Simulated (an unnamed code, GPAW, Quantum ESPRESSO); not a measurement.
# Bands by layer and vacuum level of monolayer ZnBr2, part 4 of 8

How far below the vacuum do the levels of monolayer ZnBr2 lie, and where along the normal do they sit?

unnamed code, Quantum ESPRESSO 7.5 and GPAW 26.7.0; DFT, PBEsol, plane-wave PAW, default files, scalar-relativistic (the session's first sound run).

So far, gap on the k-mesh (eV): step 3 (relaxing the atoms, PBEsol) 3.46; step 4 (bands by layer, PBEsol) 3.45; step 5 (the same cell in Quantum ESPRESSO) 3.45.

### 7. Projected DOS and spectra

Level of this step: DFT, PBEsol, plane waves, ultrasoft GBRV pseudopotentials, scalar-relativistic (Quantum ESPRESSO).

projwfc.x splits the states by atom and shell, which the spectra need, since each shell has its own cross section.

Input file projwfc.in:

```
&projwfc
  prefix = 'pes'
  outdir = './tmp'
  filpdos = 'pes'
  ngauss = 0
  degauss = 0.00882
  DeltaE = 0.05
  Emin = -30.7
  Emax = 11.3
/
```

Command:

```
OMP_NUM_THREADS=1 mpirun -n 8 projwfc.x -in projwfc.in > projwfc.out
```

Log:

```text
[banner, memory and clock lines left out]
Program PROJWFC v.7.5 starts

          URL

     ./tmp/pes.save/

     IMPORTANT: XC functional enforced from input :
     Exchange-correlation= PBESOL
                           (   1   4  10   8   0   0   0)
     Any further DFT definition will be discarded
     Please, verify this is what you really want

     negative rho (up, down):  4.381E-04 0.000E+00

     Gaussian broadening (read from input): ngauss,degauss=   0    0.008820

     Calling projwave ....
     one sub-group per band group will be used

     linear algebra parallelized on   4 procs

  Problem Sizes
  natomwfc =           21
  nx       =           11
  nbnd     =           25
  nkstot   =           74
  npwx     =          813
  nkb      =           54

     Atomic states used for projection
     (read from pseudopotential files):

     state #   1: atom   1 (Br ), wfc  1 (l=0 m= 1)
     state #   2: atom   1 (Br ), wfc  2 (l=1 m= 1)
     state #   3: atom   1 (Br ), wfc  2 (l=1 m= 2)
     state #   4: atom   1 (Br ), wfc  2 (l=1 m= 3)
     state #   5: atom   2 (Zn ), wfc  1 (l=0 m= 1)
     state #   6: atom   2 (Zn ), wfc  2 (l=1 m= 1)
     state #   7: atom   2 (Zn ), wfc  2 (l=1 m= 2)
     state #   8: atom   2 (Zn ), wfc  2 (l=1 m= 3)
     state #   9: atom   2 (Zn ), wfc  3 (l=2 m= 1)
     state #  10: atom   2 (Zn ), wfc  3 (l=2 m= 2)
     state #  11: atom   2 (Zn ), wfc  3 (l=2 m= 3)
     state #  12: atom   2 (Zn ), wfc  3 (l=2 m= 4)
     state #  13: atom   2 (Zn ), wfc  3 (l=2 m= 5)
     state #  14: atom   2 (Zn ), wfc  4 (l=0 m= 1)
     state #  15: atom   2 (Zn ), wfc  5 (l=1 m= 1)
     state #  16: atom   2 (Zn ), wfc  5 (l=1 m= 2)
     state #  17: atom   2 (Zn ), wfc  5 (l=1 m= 3)
     state #  18: atom   3 (Br ), wfc  1 (l=0 m= 1)
     state #  19: atom   3 (Br ), wfc  2 (l=1 m= 1)
     state #  20: atom   3 (Br ), wfc  2 (l=1 m= 2)
     state #  21: atom   3 (Br ), wfc  2 (l=1 m= 3)

 k =   0.0000000000  0.0000000000  0.0000000000
==== e(   1) =  -126.92886 eV ====
     psi = 0.998*[#   5]+0.001*[#   2]+0.001*[#  19]
    |psi|^2 = 1.000
==== e(   2) =   -81.27434 eV ====
     psi = 0.688*[#   7]+0.311*[#   8]
    |psi|^2 = 1.000
==== e(   3) =   -81.27429 eV ====
     psi = 0.688*[#   8]+0.311*[#   7]
    |psi|^2 = 1.000
==== e(   4) =   -81.26588 eV ====
     psi = 1.000*[#   6]
    |psi|^2 = 1.000
==== e(   5) =   -17.41618 eV ====
     psi = 0.383*[#   1]+0.383*[#  18]+0.225*[#  14]+0.004*[#   2]+0.004*[#  19]

    |psi|^2 = 1.000
==== e(   6) =   -16.69577 eV ====
     psi = 0.377*[#   1]+0.377*[#  18]+0.245*[#  15]
    |psi|^2 = 0.999
==== e(   7) =    -8.57247 eV ====
     psi = 0.549*[#  12]+0.212*[#  11]+0.097*[#  10]+0.088*[#  13]+0.018*[#   4]
          +0.018*[#  21]+0.008*[#   3]+0.008*[#  20]
    |psi|^2 = 0.999
==== e(   8) =    -8.57191 eV ====
     psi = 0.548*[#  13]+0.213*[#  10]+0.098*[#  11]+0.087*[#  12]+0.018*[#   3]
          +0.018*[#  20]+0.008*[#   4]+0.008*[#  21]
    |psi|^2 = 0.999
==== e(   9) =    -8.55231 eV ====
     psi = 0.846*[#   9]+0.059*[#   2]+0.059*[#  19]+0.019*[#  14]+0.007*[#   1]
          +0.007*[#  18]
    |psi|^2 = 0.998
==== e(  10) =    -8.25198 eV ====
     psi = 0.459*[#  11]+0.284*[#  12]+0.211*[#  10]+0.045*[#  13]
    |psi|^2 = 0.999
==== e(  11) =    -8.25167 eV ====
     psi = 0.459*[#  10]+0.284*[#  13]+0.211*[#  11]+0.046*[#  12]
    |psi|^2 = 0.999
==== e(  12) =    -6.72352 eV ====
     psi = 0.297*[#   2]+0.297*[#  19]+0.162*[#  14]+0.152*[#   9]+0.042*[#   1]
          +0.042*[#  18]+0.001*[#   5]
    |psi|^2 = 0.995
==== e(  13) =    -3.98989 eV ====
     psi = 0.494*[#   2]+0.494*[#  19]+0.007*[#  15]
    |psi|^2 = 0.995
==== e(  14) =    -3.24710 eV ====
     psi = 0.325*[#   4]+0.325*[#  21]+0.149*[#   3]+0.149*[#  20]+0.035*[#  17]
          +0.016*[#  16]
    |psi|^2 = 0.998
==== e(  15) =    -3.24238 eV ====
     psi = 0.325*[#   3]+0.325*[#  20]+0.149*[#   4]+0.149*[#  21]+0.035*[#  16]
          +0.016*[#  17]
    |psi|^2 = 0.998
==== e(  16) =    -2.92656 eV ====
     psi = 0.323*[#   4]+0.323*[#  21]+0.148*[#   3]+0.148*[#  20]+0.029*[#  12]
          +0.014*[#  11]+0.006*[#  10]+0.005*[#  13]
    |psi|^2 = 0.996
[...]
psi = 0.323*[#   3]+0.323*[#  20]+0.148*[#   4]+0.148*[#  21]+0.029*[#  13]
          +0.014*[#  10]+0.006*[#  11]+0.005*[#  12]
[...]
psi = 0.565*[#  14]+0.127*[#   2]+0.127*[#  19]+0.064*[#   1]+0.064*[#  18]

[...]
psi = 0.634*[#  15]+0.108*[#   1]+0.108*[#  18]+0.002*[#   2]+0.002*[#  19]

[...]
psi = 0.009*[#  14]+0.002*[#   2]+0.002*[#  19]+0.001*[#   1]+0.001*[#  18]

[...]
psi = 0.020*[#  15]+0.002*[#   1]+0.002*[#  18]
[...]
psi = 0.008*[#  14]+0.001*[#   2]+0.001*[#  19]+0.001*[#   1]+0.001*[#  18]

[...]
psi = 0.581*[#  17]+0.266*[#  16]+0.016*[#   4]+0.016*[#  21]+0.008*[#   3]
          +0.008*[#  20]
[...]
psi = 0.581*[#  16]+0.267*[#  17]+0.016*[#   3]+0.016*[#  20]+0.007*[#   4]
          +0.007*[#  21]
[...]
psi = 0.049*[#  15]+0.006*[#   1]+0.006*[#  18]
[...]
k =  -0.0068537132  0.0959363210  0.0000000000
[...]
psi = 0.995*[#   5]+0.003*[#  17]
[...]
psi = 0.634*[#   7]+0.365*[#   8]
[...]
psi = 0.634*[#   8]+0.366*[#   7]
[...]
psi = 1.000*[#   6]
[...]
psi = 0.375*[#   1]+0.375*[#  18]+0.191*[#  14]+0.050*[#  17]+0.003*[#   2]
          +0.003*[#  19]
[...]
psi = 0.382*[#   1]+0.382*[#  18]+0.234*[#  15]
[...]
+0.010*[#   9]+0.002*[#   2]+0.002*[#  10]+0.002*[#  19]+0.002*[#  15]

[...]
+0.003*[#  11]
[...]
+0.006*[#  18]+0.006*[#  11]+0.005*[#  12]+0.001*[#  17]
[...]
psi = 0.677*[#  11]+0.309*[#  12]+0.006*[#  10]+0.004*[#  13]
[...]
psi = 0.633*[#  10]+0.354*[#  13]+0.006*[#  11]+0.005*[#  12]
[...]
+0.044*[#  18]+0.006*[#   4]+0.006*[#  21]+0.003*[#  17]+0.001*[#   5]

[...]
+0.004*[#  12]+0.002*[#  11]+0.001*[#  17]
[...]
+0.024*[#  14]+0.007*[#  12]+0.003*[#   3]+0.002*[#  15]+0.003*[#  20]
          +0.002*[#   1]+0.002*[#   9]+0.002*[#  18]
[...]
+0.002*[#  21]
[...]
+0.006*[#   1]+0.006*[#  18]+0.005*[#   2]+0.005*[#  19]+0.003*[#  14]
          +0.002*[#   3]+0.002*[#  20]
[...]
psi = 0.760*[#  16]+0.062*[#   3]+0.062*[#  20]+0.004*[#  17]
[...]
psi = 0.006*[#  14]
[...]
psi = 0.017*[#  14]+0.002*[#   4]+0.002*[#  21]
[...]
k =   0.0865436151 -0.0419637196  0.0000000000
[...]
psi = 1.000*[#   6]
[...]
psi = 0.382*[#   1]+0.382*[#  18]+0.234*[#  15]
[...]
psi = 0.540*[#  10]+0.186*[#  13]+0.143*[#  11]+0.127*[#  12]
[...]
psi = 0.505*[#  11]+0.214*[#  12]+0.145*[#  13]+0.134*[#  10]
[...]
psi = 0.012*[#  15]+0.001*[#   1]+0.001*[#  18]
[...]
psi = 0.050*[#  15]+0.006*[#   1]+0.006*[#  18]+0.002*[#  16]
[...]
k =   0.0796899019  0.0539726014  0.0000000000
[...]
psi = 1.000*[#   6]
[...]
psi = 0.382*[#   1]+0.382*[#  18]+0.234*[#  15]
[...]
psi = 0.468*[#  10]+0.271*[#  13]+0.215*[#  11]+0.043*[#  12]
[...]
psi = 0.438*[#  11]+0.309*[#  12]+0.201*[#  10]+0.049*[#  13]
[...]
psi = 0.012*[#  15]+0.001*[#   1]+0.001*[#  18]
[...]
psi = 0.050*[#  15]+0.006*[#   1]+0.006*[#  18]+0.002*[#  16]
[...]
k =   0.0728361887  0.1499089224  0.0000000000
[...]
psi = 0.992*[#   5]+0.005*[#  17]+0.001*[#  16]
[...]
psi = 1.000*[#   6]
[...]
psi = 0.392*[#   1]+0.392*[#  18]+0.211*[#  15]+0.002*[#  11]
[...]
k =   0.0659824755  0.2458452434  0.0000000000
[...]
psi = 1.000*[#   6]
[...]
k =   0.0591287623  0.3417815644  0.0000000000
[...]
psi = 0.999*[#   6]
[...]
k =   0.0522750491  0.4377178854  0.0000000000
[...]
psi = 0.999*[#   6]
[...]
psi = 0.006*[#  14]
[...]
k =   0.1276658942 -0.6175816455  0.0000000000
[...]
psi = 0.997*[#   5]
[...]
k =   0.1208121810 -0.5216453245  0.0000000000
[...]
k =   0.1139584678 -0.4257090035  0.0000000000
[...]
k =   0.1071047547 -0.3297726825  0.0000000000
[...]
k =   0.1002510415 -0.2338363615  0.0000000000
[...]
psi = 0.990*[#   5]+0.006*[#  17]+0.001*[#  16]
[...]
psi = 1.000*[#   6]
[...]
k =   0.0933973283 -0.1379000406  0.0000000000
[...]
psi = 0.992*[#   5]+0.004*[#  17]+0.002*[#  16]
[...]
psi = 1.000*[#   6]
[...]
k =   0.1730872302 -0.0839274391  0.0000000000
[...]
psi = 0.991*[#   5]+0.005*[#  16]+0.001*[#  17]
[...]
psi = 1.000*[#   6]
[...]
+0.009*[#   1]+0.009*[#  18]+0
[... cut ...]
[...]
psi = 0.007*[#  14]+0.004*[#  16]+0.001*[#   3]+0.001*[#  20]
[...]
k =   0.4258643622 -0.1138822768  0.0000000000
[...]
psi = 0.999*[#   6]
[...]
psi = 0.006*[#  14]
[...]
k =   0.4190106490 -0.0179459558  0.0000000000
[...]
psi = 0.980*[#   7]+0.019*[#   8]
[...]
psi = 0.980*[#   8]+0.019*[#   7]
[...]
psi = 0.999*[#   6]
[...]
+0.001*[#   3]+0.001*[#  12]+0.001*[#  20]
[...]
+0.003*[#   1]+0.003*[#  18]+0.002*[#  14]
[...]
+0.001*[#   3]+0.001*[#  18]+0.001*[#  20]
[...]
+0.001*[#   1]+0.001*[#  18]
[...]
+0.010*[#  15]+0.006*[#   1]+0.006*[#  18]+0.006*[#  13]
[...]
+0.004*[#  13]+0.004*[#  18]+0.002*[#  14]+0.002*[#  11]
[...]
+0.003*[#  15]+0.002*[#   1]+0.002*[#   9]+0.002*[#  18]
[...]
+0.003*[#  15]+0.003*[#  17]+0.002*[#   5]
[...]
+0.003*[#  14]+0.001*[#   5]
[...]
+0.002*[#  19]
[...]
+0.006*[#  19]+0.003*[#  14]
[...]
+0.002*[#   2]+0.002*[#  19]
[...]
+0.002*[#  19]+0.001*[#   1]+0.001*[#  18]
[...]
+0.002*[#   4]+0.002*[#  21]
[...]
k =   0.4121569358  0.0779903652  0.0000000000
[...]
psi = 0.993*[#   5]+0.005*[#  16]
[...]
psi = 0.851*[#   7]+0.148*[#   8]
[...]
psi = 0.851*[#   8]+0.148*[#   7]
[...]
psi = 0.999*[#   6]
[...]
+0.002*[#  11]+0.001*[#   3]+0.001*[#  12]+0.001*[#  20]
[...]
+0.006*[#  13]
[...]
+0.005*[#  16]
[...]
+0.001*[#  18]+0.001*[#   3]+0.001*[#  20]
[...]
+0.001*[#  18]
[...]
+0.028*[#  16]+0.024*[#  12]+0.009*[#  13]+0.004*[#  10]
[...]
+0.009*[#  17]+0.006*[#   1]+0.006*[#  18]+0.005*[#  13]
[...]
+0.004*[#  18]+0.004*[#  11]+0.003*[#  16]+0.003*[#  13]+0.002*[#  14]
          +0.002*[#  12]
[...]
+0.111*[#  19]+0.042*[#  11]+0.013*[#  16]+0.011*[#  12]+0.009*[#  14]
          +0.003*[#  15]+0.002*[#   1]+0.002*[#   9]+0.002*[#  13]+0.002*[#  18]
          +0.001*[#  17]
[...]
+0.013*[#  13]+0.010*[#   3]+0.010*[#  20]+0.002*[#  15]
[...]
psi = 0.593*[#  14]+0.089*[#   3]+0.089*[#  20]+0.053*[#   4]+0.053*[#  21]
          +0.028*[#   2]+0.028*[#  19]+0.005*[#  16]+0.004*[#   1]+0.004*[#  18]
          +0.004*[#  17]+0.003*[#  15]+0.002*[#   5]
[...]
psi = 0.317*[#  17]+0.121*[#  15]+0.091*[#  16]+0.032*[#   1]+0.032*[#  18]
          +0.021*[#   2]+0.021*[#  19]+0.014*[#   4]+0.014*[#  21]+0.011*[#   3]
          +0.011*[#  20]
[...]
psi = 0.380*[#  16]+0.049*[#  17]+0.032*[#   1]+0.032*[#  18]+0.024*[#   2]
          +0.024*[#  19]+0.018*[#   4]+0.018*[#  21]+0.014*[#   3]+0.014*[#  20]
          +0.003*[#  14]+0.001*[#   5]
[...]
psi = 0.113*[#  15]+0.012*[#   3]+0.012*[#  20]+0.010*[#  17]+0.009*[#  16]
          +0.007*[#   1]+0.007*[#  18]+0.004*[#   4]+0.004*[#  21]+0.002*[#   2]
          +0.002*[#  19]
[...]
psi = 0.160*[#  15]+0.098*[#  16]+0.058*[#  17]+0.024*[#   4]+0.024*[#  21]
          +0.015*[#   1]+0.015*[#  18]+0.011*[#   3]+0.011*[#  20]+0.006*[#   2]
          +0.006*[#  19]+0.003*[#  14]
    |psi|^2 = 0.431
==== e(  23) =     5.94224 eV ====
     psi = 0.024*[#  15]+0.021*[#  17]+0.006*[#   3]+0.006*[#  20]+0.002*[#   2]
          +0.002*[#  19]+0.002*[#   4]+0.002*[#  16]+0.002*[#  21]
    |psi|^2 = 0.068
==== e(  24) =     6.09573 eV ====
     psi = 0.114*[#  17]+0.095*[#  15]+0.023*[#   3]+0.023*[#  20]+0.002*[#   2]
          +0.002*[#  19]+0.001*[#   1]+0.001*[#  18]
    |psi|^2 = 0.264
==== e(  25) =     6.38973 eV ====
     psi = 0.019*[#  15]+0.006*[#  14]+0.005*[#  16]+0.002*[#   4]+0.002*[#  21]
          +0.002*[#   3]+0.002*[#  20]
    |psi|^2 = 0.042

 k =   0.4053032226  0.1739266862  0.0000000000
==== e(   1) =  -126.92886 eV ====
     psi = 0.994*[#   5]+0.003*[#  16]
    |psi|^2 = 1.000
==== e(   2) =   -81.27448 eV ====
     psi = 0.740*[#   7]+0.259*[#   8]
    |psi|^2 = 1.000
==== e(   3) =   -81.27433 eV ====
     psi = 0.740*[#   8]+0.259*[#   7]
    |psi|^2 = 1.000
==== e(   4) =   -81.26586 eV ====
     psi = 0.999*[#   6]
    |psi|^2 = 1.000
==== e(   5) =   -16.70465 eV ====
     psi = 0.386*[#   1]+0.386*
```

This step gave:

```
gap from the DOS mesh                          : 3.453 eV
share of occupied states in no projected shell : 0.0033 of the occupied states in the window
```

The DOS has structure finer than the step of the table below, so its rows give means over 1 eV, whole bins alone (the curve runs from -16.3 to 8.33 eV). Peaks (eV: height): total -13.6: 8.79, -5.4: 20.5, -1.9: 4.83, -0.6: 6.08; Br 4p -4.3: 2.14, -2.4: 2.15, -1.9: 4.22, -0.6: 5.69; Zn 3d -5.4: 19.7; Zn 4p -13.7: 1.08, 6.4: 1.60, 7.0: 1.35, 7.7: 1.20; Zn 4s -4.3: 1.12, 4.0: 1.06, 4.4: 1.73.

Table of DOS by E, zero at the valence-band maximum; means over each step; values in states/eV/cell:

| E (eV) | total | Br 4p | Zn 3d | Zn 4p | Zn 4s | Br 4s |
| --- | --- | --- | --- | --- | --- | --- |
| -15 | 0.0531 | 4.2e-4 | 0 | 0.00340 | 0.00967 | 0.0397 |
| -14 | 3.10 | 0.00884 | 0.0232 | 0.464 | 0.0949 | 2.51 |
| -13 | 0.849 | 7.6e-4 | 0.0150 | 0.0658 | 0.00447 | 0.763 |
| -12 | 0 | 0 | 0 | 0 | 0 | 0 |
| -11 | 0 | 0 | 0 | 0 | 0 | 0 |
| -10 | 0 | 0 | 0 | 0 | 0 | 0 |
| -9 | 0 | 0 | 0 | 0 | 0 | 0 |
| -8 | 0 | 0 | 0 | 0 | 0 | 0 |
| -7 | 0 | 0 | 0 | 0 | 0 | 0 |
| -6 | 4.62 | 0.349 | 4.18 | 0.0236 | 0.0437 | 0.0153 |
| -5 | 5.43 | 0.193 | 5.16 | 0.0142 | 0.0302 | 0.0235 |
| -4 | 2.24 | 1.26 | 0.263 | 0.0951 | 0.488 | 0.118 |
| -3 | 1.46 | 1.09 | 0.0721 | 0.250 | 0.00972 | 0.0249 |
| -2 | 2.76 | 2.37 | 0.0608 | 0.260 | 0.0279 | 0.0290 |
| -1 | 3.52 | 3.26 | 0.126 | 0.0935 | 0.0146 | 0.0112 |
| 0 | 1.98 | 1.86 | 0.0912 | 0.0182 | 0.00131 | 0.00342 |
| 1 | 0 | 0 | 0 | 0 | 0 | 0 |
| 2 | 0 | 0 | 0 | 0 | 0 | 0 |
| 3 | 0.0503 | 0.0150 | 8.4e-5 | 3.2e-4 | 0.0292 | 6.5e-4 |
| 4 | 1.57 | 0.505 | 0.00137 | 0.0245 | 0.900 | 0.0375 |
| 5 | 0.388 | 0.128 | 2.1e-4 | 0.0101 | 0.216 | 0.0174 |
| 6 | 1.01 | 0.0711 | 2.6e-4 | 0.563 | 0.0105 | 0.122 |
| 7 | 2.72 | 0.172 | 6.6e-4 | 0.876 | 0.0182 | 0.125 |

Maxima picked by a test of local sharpness, so broad peaks and shoulders can be missing; peaks within 0.45 eV of a curve's cut are left out. Valence peaks, by row:

| photon energy (eV) | binding energy (eV) | height (% of the maximum within 13 eV) | main shell | its share (%) |
| --- | --- | --- | --- | --- |
| 21.2 | 5.49 | 41.75 | Zn 3d | 66.43 |
| 21.2 | 4.141 | 29.65 | Br 4p | 93.94 |
| 21.2 | 1.891 | 59.6 | Br 4p | 99.12 |
| 21.2 | 0.5905 | 100 | Br 4p | 99.3 |
| 60 | 5.49 | 100 | Zn 3d | 99.51 |
| 60 | 0.5905 | 5.13 | Br 4p | 55.04 |
| 100 | 5.49 | 100 | Zn 3d | 99.66 |
| 100 | 0.5905 | 4.167 | Zn 3d | 54.87 |
| 1487 | 13.64 | 27.37 | Br 4s | 96.65 |
| 1487 | 5.49 | 100 | Zn 3d | 94.48 |
| 1487 | 4.191 | 18.25 | Br 4p | 50.11 |
| 1487 | 1.891 | 21.42 | Br 4p | 91.85 |
| 1487 | 0.5905 | 35.48 | Br 4p | 93.2 |
| 8048 | 13.64 | 217.2 | Br 4s | 99.01 |
| 8048 | 5.49 | 54.27 | Zn 3d | 62.65 |
| 8048 | 4.09 | 52.51 | Br 4p | 52.27 |
| 8048 | 1.891 | 62.78 | Br 4p | 92.51 |
| 8048 | 0.5905 | 100 | Br 4p | 97.62 |

Spectra as before, but with a recipe of its own (widths, and in some runs the light), which changes peak heights and what is resolved: Gaussian 0.35 eV, Lorentzian 0.2 eV plus 0.03 times the binding energy, linear light, analyser at 54.7°, emission 0° from the normal, Fermi edge at 20 K; some photon energies differ too.

[end of part 4 of 8]

[Logs are printed without paths, hosts, clocks, repeated set-up lines and the standing remarks that a program may print on its own settings, such as how far it seeks lower states.]

[Hosts, paths, dates, database ids (printed as entryN), source tags and the programs' standing remarks are cut or masked in the printed files.]

[Maps of the electrostatic potential energy from the unnamed code leave out the sawtooth potential of an applied field or a dipole correction, so their vacuum need not be flat; work functions include it.]
